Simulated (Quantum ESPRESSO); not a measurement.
# Angle-resolved view of monolayer GeSe, strain +1 %, part 4 of 5

Wanted: the bands by layer, the work function or ionisation potential, and valence spectra of monolayer GeSe, strain +1 %.

Quantum ESPRESSO 7.5; DFT, PBEsol, plane waves, ultrasoft GBRV pseudopotentials, scalar-relativistic.

So far, gap on the k-mesh (eV): step 2 (relaxation) 1.34; step 3 (self-consistent run) 1.21.

### Step 5. Projected DOS and spectra (continued)

The intensity has structure finer than the step of the table below, so its rows give means over 2 eV, whole bins alone (the curve runs from -24.7 to 1.39 eV). Peaks (eV: height): Ge K-beta valence -12.9: 27.3, -3.1: 100.0; Ge K-beta valence, E along x -12.9: 28.7, -3.1: 103; Ge K-beta valence, E along y -13.0: 27.0, -3.2: 95.7; Ge K-beta valence, E along z -12.9: 26.4, -3.0: 101; Ge L3-N1 -7.8: 100.0, -0.9: 27.8.

Shapes are the site's partial DOS without matrix elements, which overweights lines from ligand s bands. The intensity by emission energy less the core level's binding energy, zero at the valence-band maximum; means over each step; 7 of 10 lines; values in % of the unpolarised maximum:

```
emission energy less the core level's binding energy (eV)  Ge K-beta valence  Ge K-beta valence, E along x  Ge K-beta valence, E along y  Ge K-beta valence, E along z  Ge L3-N1  Se K-beta valence  Se K-beta valence, E along x
                                                      -22              0.870                         0.861                         0.889                         0.861     0.208              0.768                         0.759
                                                      -20               1.23                          1.23                          1.26                          1.22     0.297              0.961                         0.950
                                                      -18               2.02                          2.01                          2.06                          1.99     0.482               1.28                          1.27
                                                      -16               4.62                          4.56                          4.72                          4.57      1.17               1.88                          1.85
                                                      -14               17.8                          17.9                          18.2                          17.3      8.77               3.28                          3.19
                                                      -12               18.4                          19.7                          17.4                          18.0      5.73               4.74                          4.77
                                                      -10               7.69                          7.98                          7.83                          7.27      7.38               9.61                          10.0
                                                       -8               11.6                          11.9                          12.7                          10.2      67.3               25.0                          26.1
                                                       -6               25.6                          28.4                          28.2                          20.4      21.8               31.9                          32.4
                                                       -4               80.5                          85.9                          81.7                          73.8      9.09               73.3                          72.5
                                                       -2               89.2                          80.6                          89.4                          97.7      15.3               93.5                          90.3
                                                        0               45.0                          29.0                          49.7                          56.1      14.6               48.9                          45.0
```

Shapes are the site's partial DOS without matrix elements, which overweights lines from ligand s bands. Emission peaks, by row:

```
                        line  energy (eV)  height (%)
           Ge K-beta valence       -12.94       27.29
           Ge K-beta valence       -3.138         100
Ge K-beta valence, E along x       -12.89       28.73
Ge K-beta valence, E along x       -3.138       103.3
Ge K-beta valence, E along y       -13.04       26.98
Ge K-beta valence, E along y       -3.238       95.76
Ge K-beta valence, E along z       -12.89       26.38
Ge K-beta valence, E along z       -3.038       101.2
Ge K-beta valence, E along z       -1.588       97.71
                    Ge L3-N1       -13.44       12.72
                    Ge L3-N1       -7.838         100
                    Ge L3-N1       -3.738       10.23
                    Ge L3-N1      -0.8881       27.84
           Se K-beta valence       -7.438       28.81
           Se K-beta valence       -2.538         100
Se K-beta valence, E along x       -7.538       29.81
Se K-beta valence, E along x       -2.438       95.78
Se K-beta valence, E along y       -7.438       28.37
Se K-beta valence, E along y       -2.688       99.43
Se K-beta valence, E along z       -2.438       105.2
                    Se L3-N1       -12.84         100
                    Se L3-N1       -7.438       11.01
```

The spectra weight each projected shell by its atomic cross section (Dirac–Hartree–Slater) and angular factor, for unpolarised light with the analyser at 54.7° from the beam. Broadening, on top of any smearing of the DOS itself: a Gaussian of 0.6 eV and a Lorentzian of 0.1 eV plus 0 times the binding energy (full widths). Each atom is damped by exp[−depth/(λ cos θ)], θ = 45° from the normal, λ from the universal curve. Curves are cut 10 eV under the photon energy, above any shell that the free atom's threshold puts out of reach, or at the lower edge of the window: 11.2 eV at 21.2 eV, 24.7 eV at 100 eV, 24.7 eV at 1486.7 eV, 24.7 eV at 2150 eV and 24.7 eV at 5414.7 eV. Dipole terms alone, which is rough above 3 keV; no background, satellites or final-state effects.

How the area divides among the shells (%):

```
shell  21.2 eV  100 eV  1486.7 eV  2150 eV  5414.7 eV
Ge 3d      0.0    95.1       71.1     59.5       26.9
Ge 4s      0.0     1.2        5.7      8.7       19.5
Ge 4p     12.7     0.4        3.0      3.8        4.6
Se 4s      0.0     1.6        8.0     12.2       28.4
Se 4p     87.2     1.6       12.2     15.8       20.6
```

### Step 6. Bands by layer

The bands are solved at chosen points on the fixed potential, and their plane-wave coefficients give each state's share by layer.

Contents of bands.in:

```
&control
  calculation = 'bands'
  prefix = 'pes'
  outdir = './tmp'
  pseudo_dir = './pp'
  verbosity = 'high'
/
&system
  ibrav = 0
  nat = 4
  ntyp = 2
  ecutwfc = 40.0
  ecutrho = 200.0
  occupations = 'smearing'
  nbnd = 28
  smearing = 'fd'
  degauss = 0.00147
/
&electrons
  conv_thr = 2.4e-08
  mixing_beta = 0.3
  electron_maxstep = 120
  mixing_mode = 'local-TF'
  diago_full_acc = .true.
/
ATOMIC_SPECIES
Ge 72.6300 ge_pbesol_v1.4.uspp.F.UPF
Se 78.9710 se_pbesol_v1.uspp.F.UPF
CELL_PARAMETERS angstrom
 3.858199800 0.000000000 0.000000000
 0.000000000 4.423800320 0.000000000
 0.000000000 0.000000000 17.783820280
ATOMIC_POSITIONS crystal
Ge 0.250000000 0.397371660 0.568450290
Se 0.750000000 -0.000371660 0.570585390
Se 0.250000000 0.499628340 0.429414610
Ge 0.750000000 0.897371660 0.431549710
K_POINTS crystal
48
 0.50000000 0.00000000 0.00000000 1
 0.45833333 0.00000000 0.00000000 1
 0.41666667 0.00000000 0.00000000 1
 0.37500000 0.00000000 0.00000000 1
 0.33333333 0.00000000 0.00000000 1
 0.29166667 0.00000000 0.00000000 1
 ! [... 40 more points ...]
 0.50000000 0.08333333 0.00000000 1
 0.50000000 0.04166667 0.00000000 1
```

Launch:

```sh
> OMP_NUM_THREADS=1 mpirun -n 4 pw.x -nk 4 -in bands.in > bands.out
```

The log of the run:

```text
[banner, memory and clock lines left out]
Program PWSCF v.7.5 starts

          URL

     Atomic positions and unit cell read from directory:
     ./tmp/pes.save/

     Message from routine setup:
     using ibrav=0 with symmetry is DISCOURAGED, use correct ibrav instead

     G-vector sticks info

     bravais-lattice index     =            0
     lattice parameter (alat)  =       7.2909  a.u.
     unit-cell volume          =    2048.3393 (a.u.)^3
     number of atoms/cell      =            4
     number of atomic types    =            2
     number of electrons       =        40.00
     number of Kohn-Sham states=           28
     kinetic-energy cutoff     =      40.0000  Ry
     charge density cutoff     =     200.0000  Ry
     Exchange-correlation= SLA  PW   PSX  PSC
                           (   1   4  10   8   0   0   0)

     celldm(1)=   7.290941  celldm(2)=   0.000000  celldm(3)=   0.000000
     celldm(4)=   0.000000  celldm(5)=   0.000000  celldm(6)=   0.000000

     crystal axes: (cart. coord. in units of alat)
               a(1) = (   1.000000   0.000000   0.000000 )
               a(2) = (   0.000000   1.146597   0.000000 )
               a(3) = (   0.000000   0.000000   4.609357 )

     reciprocal axes: (cart. coord. in units 2 pi/alat)
               b(1) = (  1.000000  0.000000  0.000000 )
               b(2) = (  0.000000  0.872146  0.000000 )
               b(3) = (  0.000000  0.000000  0.216950 )

     PseudoPot. # 1 for Ge read from file:
     ./pp/ge_pbesol_v1.4.uspp.F.UPF
     Pseudo is Ultrasoft + core correction, Zval = 14.0
     Generated by new atomic code, or converted to UPF format
     Using radial grid of  873 points,  6 beta functions with:
                l(1) =   0
                l(2) =   0
                l(3) =   1
                l(4) =   1
                l(5) =   2
                l(6) =   2
     Q(r) pseudized with  8 coefficients,  rinner =    1.400   1.400   1.400
                                                       1.400   1.400

     PseudoPot. # 2 for Se read from file:
     ./pp/se_pbesol_v1.uspp.F.UPF
     Pseudo is Ultrasoft + core correction, Zval =  6.0
     Generated by new atomic code, or converted to UPF format
     Using radial grid of  877 points,  6 beta functions with:
                l(1) =   0
                l(2) =   0
                l(3) =   1
                l(4) =   1
                l(5) =   2
                l(6) =   2
     Q(r) pseudized with  8 coefficients,  rinner =    1.300   1.300   1.300
                                                       1.300   1.300

     atomic species   valence    mass     pseudopotential
     Ge               14.00    72.63000     Ge( 1.00)
     Se                6.00    78.97100     Se( 1.00)

      4 Sym. Ops. (no inversion) found ( 3 have fractional translation)

                                    s                        frac. trans.

      isym =  1     identity

 cryst.   s( 1) = (     1          0          0      )
                  (     0          1          0      )
                  (     0          0          1      )

 cart.    s( 1) = (  1.0000000  0.0000000  0.0000000 )
                  (  0.0000000  1.0000000  0.0000000 )
                  (  0.0000000  0.0000000  1.0000000 )

      isym =  2     180 deg rotation - cart. axis [0,1,0]

 cryst.   s( 2) = (    -1          0          0      )    f =(  0.0000000 )
                  (     0          1          0      )       ( -0.5000000 )
                  (     0          0         -1      )       ( -0.0000000 )

 cart.    s( 2) = ( -1.0000000  0.0000000  0.0000000 )    f =(  0.0000000 )
                  (  0.0000000  1.0000000  0.0000000 )       ( -0.5732985 )
                  (  0.0000000  0.0000000 -1.0000000 )       ( -0.0000000 )

      isym =  3     inv. 180 deg rotation - cart. axis [0,0,1]

 cryst.   s( 3) = (     1          0          0      )    f =(  0.5000000 )
                  (     0          1          0      )       ( -0.5000000 )
                  (     0          0         -1      )       ( -0.0000000 )

 cart.    s( 3) = (  1.0000000  0.0000000  0.0000000 )    f =(  0.5000000 )
                  (  0.0000000  1.0000000  0.0000000 )       ( -0.5732985 )
                  (  0.0000000  0.0000000 -1.0000000 )       ( -0.0000000 )

      isym =  4     inv. 180 deg rotation - cart. axis [1,0,0]

 cryst.   s( 4) = (    -1          0          0      )    f =( -0.5000000 )
                  (     0          1          0      )       (  0.0000000 )
                  (     0          0          1      )       (  0.0000000 )

 cart.    s( 4) = ( -1.0000000  0.0000000  0.0000000 )    f =( -0.5000000 )
                  (  0.0000000  1.0000000  0.0000000 )       (  0.0000000 )
                  (  0.0000000  0.0000000  1.0000000 )       (  0.0000000 )

   Cartesian axes

     site n.     atom                  positions (alat units)
         1        Ge     tau(   1) = (   0.2500000   0.4556252   2.6201903  )
         2        Se     tau(   2) = (   0.7500000  -0.0004261   2.6300318  )
         3        Se     tau(   3) = (   0.2500000   0.5728724   1.9793252  )
         4        Ge     tau(   4) = (   0.7500000   1.0289237   1.9891667  )

   Crystallographic axes

     site n.     atom                  positions (cryst. coord.)
         1        Ge     tau(   1) = (  0.2500000  0.3973717  0.5684503  )
         2        Se     tau(   2) = (  0.7500000 -0.0003717  0.5705854  )
         3        Se     tau(   3) = (  0.2500000  0.4996283  0.4294146  )
         4        Ge     tau(   4) = (  0.7500000  0.8973717  0.4315497  )

     number of k points=    48  Fermi-Dirac smearing, width (Ry)=  0.0015
                       cart. coord. in units 2pi/alat
        k(    1) = (   0.5000000   0.0000000   0.0000000), wk =   0.0416667
        k(    2) = (   0.4583333   0.0000000   0.0000000), wk =   0.0416667
        k(    3) = (   0.4166667   0.0000000   0.0000000), wk =   0.0416667
        k(    4) = (   0.3750000   0.0000000   0.0000000), wk =   0.0416667
        k(    5) = (   0.3333333   0.0000000   0.0000000), wk =   0.0416667
        k(    6) = (   0.2916667   0.0000000   0.0000000), wk =   0.0416667
        k(    7) = (   0.2500000   0.0000000   0.0000000), wk =   0.0416667
        k(    8) = (   0.2083333   0.0000000   0.0000000), wk =   0.0416667
        k(    9) = (   0.1666667   0.0000000   0.0000000), wk =   0.0416667
        k(   10) = (   0.1250000   0.0000000   0.0000000), wk =   0.0416667
        k(   11) = (   0.0833333   0.0000000   0.0000000), wk =   0.0416667
        k(   12) = (   0.0416667   0.0000000   0.0000000), wk =   0.0416667
        k(   13) = (   0.0000000   0.0000000   0.0000000), wk =   0.0416667
        k(   14) = (   0.0000000   0.0363394   0.0000000), wk =   0.0416667
        k(   15) = (   0.0000000   0.0726788   0.0000000), wk =   0.0416667
        k(   16) = (   0.0000000   0.1090183   0.0000000), wk =   0.0416667
[...]
cryst. coord.
[...]
k(   41) = (   0.5000000   0.3333333   0.0000000), wk =   0.0416667
        k(   42) = (   0.5000000   0.2916667   0.0000000), wk =   0.0416667
        k(   43) = (   0.5000000   0.2500000   0.0000000), wk =   0.0416667
        k(   44) = (   0.5000000   0.2083333   0.0000000), wk =   0.0416667
        k(   45) = (   0.5000000   0.1666667   0.0000000), wk =   0.0416667
        k(   46) = (   0.5000000   0.1250000   0.0000000), wk =   0.0416667
        k(   47) = (   0.5000000   0.0833333   0.0000000), wk =   0.0416667
        k(   48) = (   0.5000000   0.0416667   0.0000000), wk =   0.0416667

     Dense  grid:    97771 G-vectors     FFT dimensions: (  36,  40, 160)

     Smooth grid:    70075 G-vectors     FFT dimensions: (  30,  36, 135)

     Dynamical RAM for                 wfc:       3.74 MB

     Dynamical RAM for     wfc (w. buffer):       3.74 MB

     Dynamical RAM for           str. fact:       2.98 MB

     Dynamical RAM for           local pot:       0.00 MB

     Dynamical RAM for          nlocal pot:       9.61 MB

     Dynamical RAM for                qrad:       2.27 MB

     Dynamical RAM for          rho,v,vnew:       9.75 MB

     Dynamical RAM for           G-vectors:       6.13 MB

     Dynamical RAM for          h,s,v(r/c):       0.14 MB

     Dynamical RAM for          <psi|beta>:       0.03 MB

     Dynamical RAM for                 psi:       7.48 MB

     Dynamical RAM for                hpsi:       7.48 MB

     Dynamical RAM for                spsi:       7.48 MB

     Dynamical RAM for      wfcinit/wfcrot:       7.50 MB

     Dynamical RAM for           addusdens:      71.23 MB

     The potential is recalculated from file :
     ./tmp/pes.save/charge-density

     negative rho (up, down):  3.928E-04 0.000E+00
     Starting wfcs are   26 randomized atomic wfcs +    2 random wfcs

     Band Structure Calculation
     Davidson diagonalization with overlap

     Computing kpt #:     1  of    12 on this pool

     Computing kpt #:     2  of    12 on this pool

     Computing kpt #:     3  of    12 on this pool

     Computing kpt #:     4  of    12 on this pool

     Computing kpt #:     5  of    12 on this pool

     Computing kpt #:     6  of    12 on this pool

     Computing kpt #:     7  of    12 on this pool

     Computing kpt #:     8  of    12 on this pool

     Computing kpt #:     9  of    12 on this pool

     Computing kpt #:    10  of    12 on this pool

     Computing kpt #:    11  of    12 on this pool

     Computing kpt #:    12  of    12 on this pool

     ethr =  6.00E-11,  avg # of iterations = 55.0

     End of band structure calculation

          k = 0.5000 0.0000 0.0000 (  8730 PWs)   bands (ev):

   -25.5520 -25.5520 -25.5407 -25.5407 -25.5244 -25.5244 -25.5161 -25.5161
   -25.5034 -25.5034 -14.0204 -14.0204  -9.2700  -9.2700  -4.0918  -4.0918
    -3.4302  -3.4302  -2.1354  -2.1354   0.2673   0.2673   0.8431   0.8431
     2.1118   2.1118   5.3772   5.3772

          k = 0.4583 0.0000 0.0000 (  8740 PWs)   bands (ev):

   -25.5519 -25.5519 -25.5411 -25.5404 -25.5249 -25.5239 -25.5163 -25.5158
   -25.5039 -25.5031 -14.1571 -13.9042  -9.3836  -9.1036  -4.1771  -4.0866
    -3.5034  -3.3379  -2.2274  -2.0228   0.1112   0.4722   0.7072   1.0854
     1.8568   2.3895   5.0716   5.5307

          k = 0.4167 0.0000 0.0000 (  8752 PWs)   bands (ev):

   -25.5517 -25.5517 -25.5417 -25.5404 -25.5254 -25.5235 -25.5164 -25.5155
   -25.5044 -25.5029 -14.3066 -13.8149  -9.4393  -8.8925  -4.3101  -4.1586
    -3.5685  -3.2507  -2.2627  -1.9308   0.0231   0.7002   0.7096   1.4016
     1.6418   2.6794   4.7540   5.3207

          k = 0.3750 0.0000 0.0000 (  8752 PWs)   bands (ev):

   -25.5514 -25.5514 -25.5425 -25.5405 -25.5259 -25.5230 -25.5165 -25.5151
   -25.5049 -25.5027 -14.4612 -13.7560  -9.4366  -8.6470  -4.4611  -4.2671
    -3.6584  -3.1903  -2.2290  -1.8933   0.0347   0.8196   0.9254   1.5123
     1.7714   2.9719   4.4533   5.0434

          k = 0.3333 0.0000 0.0000 (  8773 PWs)   bands (ev):

   -25.5511 -25.5509 -25.5432 -25.5408 -25.5265 -25.5227 -25.5164 -25.5146
   -25.5055 -25.5026 -14.6142 -13.7272  -9.3808  -8.3786  -4.6117  -4.3770
    -3.7773  -3.1618  -2.1441  -1.9234   0.1679   0.9758   1.0425   1.6130
     2.1647   3.2543   4.1817   4.7819

          k = 0.2917 0.0000 0.0000 (  8773 PWs)   bands (ev):

   -25.5508 -25.5504 -25.5439 -25.5413 -25.5270 -25.5223 -25.5163 -25.5141
[...]
2.5645   3.5032   3.9559   4.5470

          k = 0.2500 0.0000 0.0000 (  8773 PWs)   bands (ev):

[...]
2.9375   3.6002   3.8835   4.3428

          k = 0.2083 0.0000 0.0000 (  8755 PWs)   bands (ev):

[...]
3.2477   3.4740   4.0219   4.1698

          k = 0.1667 0.0000 0.0000 (  8755 PWs)   bands (ev):

[...]
3.3340   3.5291   4.0234   4.1410

          k = 0.1250 0.0000 0.0000 (  8773 PWs)   bands (ev):

[...]
3.2197   3.8255   3.9137   4.1747

          k = 0.0833 0.0000 0.0000 (  8773 PWs)   bands (ev):

[...]
3.1363   3.8200   4.1178   4.1443

          k = 0.0417 0.0000 0.0000 (  8787 PWs)   bands (ev):

[...]
3.0855   3.7713   4.1101   4.3173

          k = 0.0000 0.0000 0.0000 (  8797 PWs)   bands (ev):

[...]
3.0682   3.7549   4.0968   4.3901

          k = 0.0000 0.0363 0.0000 (  8785 PWs)   bands (ev):

[...]
3.0810   3.7680   4.1036   4.3366

          k = 0.0000 0.0727 0.0000 (  8765 PWs)   bands (ev):

[...]
3.1194   3.8072   4.1145   4.1856

          k = 0.0000 0.1090 0.0000 (  8757 PWs)   bands (ev):

[...]
3.1827   3.8722   3.9600   4.0847

[...]
k = 0.5000 0.2907 0.0000 (  8756 PWs)   bands (ev):

[...]
4.2818   4.2818   4.8149   4.8149

          k = 0.5000 0.2544 0.0000 (  8744 PWs)   bands (ev):

[...]
3.9137   3.9137   4.8154   4.8154

          k = 0.5000 0.2180 0.0000 (  8744 PWs)   bands (ev):

[...]
3.4360   3.4360   4.9249   4.9249

          k = 0.5000 0.1817 0.0000 (  8734 PWs)   bands (ev):

[...]
2.9313   2.9313   5.0689   5.0689

          k = 0.5000 0.1454 0.0000 (  8758 PWs)   bands (ev):

[...]
2.4526   2.4526   5.2081   5.2081

          k = 0.5000 0.1090 0.0000 (  8762 PWs)   bands (ev):

[...]
-25.5034 -25.5034 -13.9924 -13.9924  -9.2140  -9.2140  -4.4357  -4.4357
    -3.7035  -3.7035  -2.1959  -2.1959   0.3539   0.3539   1.8321   1.8321
     2.1991   2.1991   5.3084   5.3084

          k = 0.5000 0.0727 0.0000 (  8750 PWs)   bands (ev):

   -25.5521 -25.5521 -25.5407 -25.5407 -25.5243 -25.5243 -25.5161 -25.5161
   -25.5034 -25.5034 -14.0076 -14.0076  -9.2447  -9.2447  -4.2447  -4.2447
    -3.5883  -3.5883  -2.1252  -2.1252   0.1987   0.1987   1.4004   1.4004
     2.1420   2.1420   5.3579   5.3579

          k = 0.5000 0.0363 0.0000 (  8738 PWs)   bands (ev):

   -25.5520 -25.5520 -25.5407 -25.5407 -25.5244 -25.5244 -25.5161 -25.5161
   -25.5034 -25.5034 -14.0171 -14.0171  -9.2636  -9.2636  -4.1288  -4.1288
    -3.4795  -3.4795  -2.1221  -2.1221   0.2077   0.2077   1.0236   1.0236
     2.1189   2.1189   5.3742   5.3742

     XML data file, pseudopotentials, collected wavefunctions

                                        0.00s GPU  (     811 calls)
```

Elapsed: 2 min, on 4 MPI ranks of Arm Neoverse N1, shared host; 7.8 min of CPU time.

[end of part 4 of 5]

[Logs are printed without paths, hosts, clocks, repeated set-up lines and the standing remarks that a program may print on its own settings, such as how far it seeks lower states.]

[Hosts, paths, dates, database ids (printed as entryN), source tags and the programs' standing remarks are cut or masked in the printed files.]

[Maps of the electrostatic potential energy from the unnamed code leave out the sawtooth potential of an applied field or a dipole correction, so their vacuum need not be flat; work functions include it.]
